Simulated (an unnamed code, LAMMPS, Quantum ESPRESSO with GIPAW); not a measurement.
# 29Si and 11B NMR of a model of borosilicate glass, part 2 of 2

LAMMPS, the unnamed code and Quantum ESPRESSO with GIPAW; PBE.

So far. Step 3 (Electric field gradients): The largest coupling is 6.9 MHz, on O22 (bridging B-O-Si).

**6. Sites, surroundings and shifts**

To read the numbers as a spectroscopist would, each atom is sorted by its first and second neighbours.

Reference lines, from the same functional and files: 29Si: δ = (307.4 − σ) / 1.249, zero at TMS, fitted to 10 measured sites in Al2Si2O5(OH)4, Al2SiO5, BaSiO3, Li2Si2O5, LiAlSi2O6, Mg3Si4O10(OH)2, SiO2, SrLi2SiO4 and Zn4Si2O7(OH)2·H2O, with a scatter of 1.5 ppm (standard error over the points kept); 11B: δ = (94.1 − σ) / 0.982, zero at BF3·OEt2, fitted to 4 measured sites in BN, Ca(BH4)2, CaB2Si2O8 and Na2Al2B2O7, with a scatter of 0.18 ppm (standard error over the points kept); 23Na: δ = (557.0 − σ) / 1.351, zero at aqueous Na+, fitted to 4 measured sites in Na2S, NaCl, NaF and NaOH, with a scatter of 2.5 ppm (standard error over the points kept); 17O: δ = (262.5 − σ) / 1.175, zero at liquid water, fitted to 6 measured sites in Al2O3, Li2SO4·H2O, MgO and SiO2, with a scatter of 5.3 ppm (standard error over the points kept). Those crystals were relaxed in atoms and cell by the unnamed code on the PAW set used for this model (soft_2). The σ that goes into the lines is σ_iso plus the shape term of a spherical sample, 7.2 ppm here. The silicon line rests on four-coordinate oxides alone. NaBH4 (an ordered model of a disordered phase, 8 ppm off the line) was left out of the boron fit. Of the shifts, some of 23Na (fitted from 7.17 to 49.8 ppm) lie beyond the fitted range, where the error can exceed the scatter.

The shape term of the log (7.25 ppm) is taken off the shieldings. Neighbours count within bond cut-offs, each next neighbour once, also across a shared edge; Qn counts bridges to any network cation, and angles are those at anions between two network cations; modifiers count anions within a fixed reach (Li 2.6, Na and Ca 3.0, Sr 3.2, Ba 3.4, K 3.45 Å to O), and bonds to H stay out of an anion's mean; (×n) marks like atoms. Qn is a tetrahedron with n bridging anions; a number in brackets is a coordination number. C_Q is for 11B, 23Na and 17O.

```
atom       surroundings         further  mean bond (Å)  bridge angle (°)  σ_iso (ppm)  span (ppm)  δ_iso (ppm)  C_Q (MHz)   η_Q
 Si1                 Q3        next 3 B          1.656               138        409.4       159.4        -87.5          -     -
 Si2                 Q3        next 3 B          1.654               136        409.0       142.2        -87.2          -     -
 Si3                 Q2        next 2 B          1.650               135        403.1       164.6        -82.5          -     -
  B4               B[3]  next 1 B, 2 Si          1.380               134         71.5         3.7         15.6       2.58  0.05
  B5               B[3]  next 1 B, 2 Si          1.389               128         70.2        26.7         16.9       2.56  0.26
  B6               B[3]  next 1 B, 2 Si          1.381               141         77.0        19.6         10.0       2.26  0.22
  B7               B[4]  next 1 B, 2 Si          1.517               132         84.3        59.7          2.6      -1.77  0.16
 Na8              Na[4]               -          2.347                 -        528.2        56.1         15.9       5.98  1.00
 Na9              Na[5]               -          2.487                 -        545.7        27.5          3.0      -3.16  0.16
Na10              Na[6]               -          2.455                 -        526.0        41.8         17.5       4.51  0.97
Na11              Na[4]               -          2.474                 -        545.3        29.6          3.3       3.20  0.67
Na12              Na[5]               -          2.446                 -        546.7        35.7          2.3       3.22  0.68
Na13              Na[5]               -          2.428                 -        533.3        52.2         12.1      -5.77  0.71
 O14     bridging B-O-B       near 1 Na          1.468               133        136.8           -        100.8      -5.84  0.97
 O15    bridging B-O-Si       near 1 Na          1.566               149        167.5           -         74.7      -6.79  0.05
 O16    bridging B-O-Si       near 1 Na          1.530               142        163.9           -         77.7      -6.07  0.52
 O17     bridging B-O-B       near 2 Na          1.400               124        152.9           -         87.1      -6.50  0.71
 O18    bridging B-O-Si       near 2 Na          1.559               124        154.0           -         86.2      -5.55  0.71
 O19  non-bridging Si-O       near 3 Na          1.600                 -        232.5           -         19.4      -3.06  0.35
 O20    bridging B-O-Si       near 2 Na          1.531               136        145.4           -         93.5      -5.16  0.35
 O21  non-bridging Si-O       near 3 Na          1.590                 -        193.3           -         52.7      -3.35  0.40
 O22    bridging B-O-Si       near 2 Na          1.548               157        178.2           -         65.5      -6.89  0.52
 O23    bridging B-O-Si               -          1.516               143        149.2           -         90.2      -6.06  0.50
 O24  non-bridging Si-O       near 3 Na          1.614                 -        206.5           -         41.5      -2.74  0.40
 O25    bridging B-O-Si       near 1 Na          1.552               128        163.0           -         78.5       5.99  0.98
 O26  non-bridging Si-O       near 3 Na          1.588                 -        207.9           -         40.3      -3.30  0.37
 O27   non-bridging B-O       near 2 Na          1.346                 -        192.1           -         53.7      -3.53  0.48
 O28    bridging B-O-Si       near 3 Na          1.640               115        175.1           -         68.2      -4.68  0.83
```

Gathered by surroundings (P_Q = |C_Q| (1 + η²/3)^½):

```
nucleus       surroundings  atoms  scale  mean (ppm)     range (ppm)  mean P_Q (MHz)
   29Si                 Q2      1  δ_iso       -82.5               -               -
   29Si                 Q3      2  δ_iso       -87.3  -87.5 to -87.2               -
    11B               B[3]      3  δ_iso        14.2    10.0 to 16.9            2.48
    11B               B[4]      1  δ_iso         2.6               -            1.78
   23Na              Na[6]      1  δ_iso        17.5               -            5.17
   23Na              Na[4]      2  δ_iso         9.6     3.3 to 15.9            5.17
   23Na              Na[5]      3  δ_iso         5.8     2.3 to 12.1            4.29
    17O     bridging B-O-B      2  δ_iso        94.0   87.1 to 100.8            6.86
    17O    bridging B-O-Si      8  δ_iso        79.3    65.5 to 93.5            6.25
    17O   non-bridging B-O      1  δ_iso        53.7               -            3.66
    17O  non-bridging Si-O      4  δ_iso        38.5    19.4 to 52.7            3.19
```

Simulated spectrum: 29Si MAS at 10 kHz, 11.7 T (99.0 MHz), lines broadened by 6 ppm; rigid lattice, with dipolar and J couplings left out.

δ (ppm), intensity and a bar:
```
     50.8       0.00 
     43.0       0.00 
     35.2       0.00 
     27.4       0.00 
     19.7       0.02 #
     11.9       0.03 #
      4.1       0.00 
     -3.7       0.00 
    -11.4       0.00 
    -19.2       0.00 
    -27.0       0.00 
    -34.8       0.00 
    -42.5       0.00 
    -50.3       0.00 
    -58.1       0.00 
    -65.9       0.01 
    -73.6       0.02 #
    -81.4       0.50 ###############
    -86.6       1.00 ##############################
    -89.2       0.72 #####################
    -97.0       0.02 #
   -104.7       0.01 
   -112.5       0.00 
   -120.3       0.00 
   -128.1       0.00 
   -135.8       0.00 
   -143.6       0.00 
   -151.4       0.00 
   -159.2       0.00 
   -166.9       0.00 
   -174.7       0.00 
   -182.5       0.02 #
   -190.3       0.02 #
   -198.0       0.00 
   -205.8       0.00 
   -213.6       0.00 
   -220.7       0.00
```

Well-separated maxima, weaker and overlapping ones left out (ppm: height): -86.6: 1.00. Spinning sidebands lie 101 ppm apart.

Simulated spectrum: 11B fast MAS, 16.4 T (224.1 MHz), central transition to second order, lines broadened by 0.6 ppm; rigid lattice, with dipolar and J couplings and satellite transitions left out.

δ (ppm), intensity and a bar:
```
     19.4       0.00 
     18.7       0.00 
     18.0       0.00 
     17.4       0.01 
     16.7       0.04 #
     16.0       0.30 #########
     15.3       0.48 ###############
     14.6       0.77 #######################
     14.3       1.00 ##############################
     13.9       0.88 ##########################
     13.3       0.70 #####################
     12.6       0.73 ######################
     12.2       0.77 #######################
     11.9       0.69 #####################
     11.2       0.57 #################
     10.5       0.55 #################
      9.9       0.19 ######
      9.2       0.54 ################
      8.7       0.71 #####################
      8.5       0.67 ####################
      7.8       0.49 ###############
      7.1       0.44 #############
      6.4       0.56 #################
      6.4       0.56 #################
      5.8       0.31 #########
      5.1       0.09 ###
      4.4       0.07 ##
      3.7       0.05 #
      3.0       0.03 #
      2.4       0.30 #########
      1.8       0.94 ############################
      1.7       0.92 ############################
      1.0       0.70 #####################
      0.4       0.82 ########################
      0.3       0.79 ########################
     -0.4       0.18 ######
     -1.0       0.09 ###
     -1.7       0.01 
     -2.4       0.00 
     -3.1       0.00 
     -3.8       0.00 
     -4.4       0.00
```

Well-separated maxima, weaker and overlapping ones left out (ppm: height): 14.3: 1.00, 12.2: 0.77, 8.7: 0.71, 6.4: 0.56, 1.8: 0.94, 0.4: 0.82.

Simulated spectrum: 23Na fast MAS, 14.1 T (158.9 MHz), central transition to second order, lines broadened by 2.5 ppm; rigid lattice, with dipolar and J couplings and satellite transitions left out.

```csv
δ (ppm),intensity
31.7,0.00
27.9,0.00
24.1,0.00
20.3,0.00
16.5,0.04
12.7,0.07
8.9,0.11
5.0,0.13
1.2,0.37
-2.6,0.70
-6.4,0.80
-10.2,0.96
-11.1,1.00
-14.0,0.57
-17.8,0.35
-21.6,0.27
-25.4,0.18
-29.2,0.17
-33.1,0.22
-34.6,0.25
-36.9,0.19
-40.7,0.11
-44.5,0.06
-48.3,0.05
-52.1,0.05
-55.9,0.05
-59.7,0.04
-63.5,0.04
-67.4,0.03
-71.2,0.03
-75.0,0.02
-78.8,0.02
-82.6,0.02
-86.4,0.01
-90.2,0.00
-94.0,0.00
-97.8,0.00
-101.3,0.00
```

Well-separated maxima, weaker and overlapping ones left out (ppm: height): -11.1: 1.00, -34.6: 0.25.

**7. Beside measured glasses**

The compositions differ from the model's, so these are comparisons of like units and no test of the model as a whole.

```
nucleus  unit  quantity  model, mean  atoms  measured                                      in                                                                                                                                                                              source
    11B  B[3]     δ_iso     14.2 ppm      3  17.4 ppm  0.124Na2O–0.124CaO–0.501B2O3–0.251SiO2  “Improved Magnetization Transfers among Quadrupolar Nuclei in Two-Dimensional Homonuclear Correlation NMR Experiments Applied to Inorganic Network Structures” (2020; pmc:7024165)
    11B  B[3]       P_Q     2.48 MHz      3  2.66 MHz  0.124Na2O–0.124CaO–0.501B2O3–0.251SiO2  “Improved Magnetization Transfers among Quadrupolar Nuclei in Two-Dimensional Homonuclear Correlation NMR Experiments Applied to Inorganic Network Structures” (2020; pmc:7024165)
    11B  B[4]     δ_iso      2.6 ppm      1   0.4 ppm  0.124Na2O–0.124CaO–0.501B2O3–0.251SiO2  “Improved Magnetization Transfers among Quadrupolar Nuclei in Two-Dimensional Homonuclear Correlation NMR Experiments Applied to Inorganic Network Structures” (2020; pmc:7024165)
```

**8. Outcome**

```json
{
 "non-bridging anions per network cation": "0.71",
 "share of four-coordinate boron": "1 of 4",
 "29Si in Q2": "1 atom, mean δ_iso -82.5 ppm",
 "29Si in Q3": "2 atoms, mean δ_iso -87.3 ppm",
 "11B, B with 3 neighbours": "3 atoms, mean δ_iso 14.2 ppm, mean P_Q 2.48 MHz",
 "11B, B with 4 neighbours": "1 atom, mean δ_iso 2.6 ppm, mean P_Q 1.78 MHz",
 "23Na, Na with 6 neighbours": "1 atom, mean δ_iso 17.5 ppm, mean P_Q 5.17 MHz",
 "23Na, Na with 4 neighbours": "2 atoms, mean δ_iso 9.6 ppm, mean P_Q 5.17 MHz",
 "23Na, Na with 5 neighbours": "3 atoms, mean δ_iso 5.8 ppm, mean P_Q 4.29 MHz",
 "17O, bridging B-O-B": "2 atoms, mean δ_iso 94.0 ppm, mean P_Q 6.86 MHz",
 "17O, bridging B-O-Si": "8 atoms, mean δ_iso 79.3 ppm, mean P_Q 6.25 MHz",
 "17O, non-bridging B-O": "1 atom, mean δ_iso 53.7 ppm, mean P_Q 3.66 MHz",
 "17O, non-bridging Si-O": "4 atoms, mean δ_iso 38.5 ppm, mean P_Q 3.19 MHz"
}
```

**Reading.** The 28 atoms fall into 11 classes of surroundings; 29Si covers δ_iso -87.5 to -82.5 ppm over Q2 and Q3. The mean 29Si shift falls with the number of bridging anions, by 5 ppm per bridge from Q2 to Q3, the order on which Qn assignments rest, though with so few atoms angles weigh in as well. Higher coordination shields B: the mean shift drops by 12 ppm for each further neighbour, judged on single atoms in some classes. The 23Na classes overlap, and bond length explains only part of their spread (correlation with the shift -0.61 over 6 atoms). Non-bridging oxygens have smaller couplings than bridging ones (mean P_Q 3.3 against 6.4 MHz), as their bonds to the modifiers are more ionic. The cell shrank by 0.2 % in volume. Of the shifts compared, 11B in B[3] lies farthest from the measured value, by 3.2 ppm, and 11B in B[4] nearest, by 2.2 ppm. The shares of structural units belong to this one small cell, cooled at 100 K/ps, and are not those of a real glass; strain and the lack of motion tend to raise C_Q of tetrahedral and modifier sites. Four-coordinate boron with a non-bridging oxygen, which this model holds, is rare in real glasses and comes from the quench potential. In tests on four oxide crystals this set-up gave field gradients 4 to 9 % above those of a second PAW code at oxygen, and 6 % below at Al in corundum. The relaxation stopped short of its force tolerance, so the values carry some ppm of added noise. The response used a single k-point, (¼, ¼, ¼). In tests on three oxide cells of about 25 atoms that left errors of 1 to 3.5 ppm on Si and Al, under 1 ppm on B, Li and H and 5 to 12 ppm on O (r.m.s., against a shifted 2×2×2 mesh); other nuclei were not tested. Spans missed by up to 10 ppm on Si and Al and by tens of ppm on O, so none are given for anions.

Wall times in the study that this comes from, which may hold more runs than are used here (Na6Si3B4O15, 28 atoms), on shared hosts:

| program | run | level | k-mesh | cutoff | hardware | wall time |
| --- | --- | --- | --- | --- | --- | --- |
| LAMMPS | dynamics of 48824 steps in all | – | – | – | 1 thread of Intel Xeon at 2.80GHz (Skylake/Cascade Lake) | – |
| unnamed code | cell relaxation | PBE | 1×1×1 | 420 eV | 4 threads of Arm Neoverse V2 | 22 s |
| unnamed code | SCF and fields at the nuclei | PBE | 2×2×2 | 420 eV | 2 threads of Intel Xeon at 2.30GHz | 12 s |
| Quantum ESPRESSO's pw.x | SCF | PBE | 1×1×1 | 70 Ry | 4 MPI ranks of Arm Neoverse V2 | – |
| Quantum ESPRESSO's gipaw.x | NMR shieldings | PBE | 1×1×1 | 70 Ry | 4 MPI ranks of Arm Neoverse V2 | – |

Each time is that of one step. Some steps read the files of earlier runs, which need not all be listed here.

[Logs are printed without paths, hosts, clocks, repeated set-up lines and the standing remarks that a program may print on its own settings, such as how far it seeks lower states.]

[Hosts, paths, dates, database ids (printed as entryN), source tags and the programs' standing remarks are cut or masked in the printed files.]

[Where a shifted k mesh is named, it is that of the shielding runs; field gradients and relaxations by the unnamed code can have run on the unshifted mesh.]

[This study's Quantum ESPRESSO runs used a patched development version (8.0dev).]
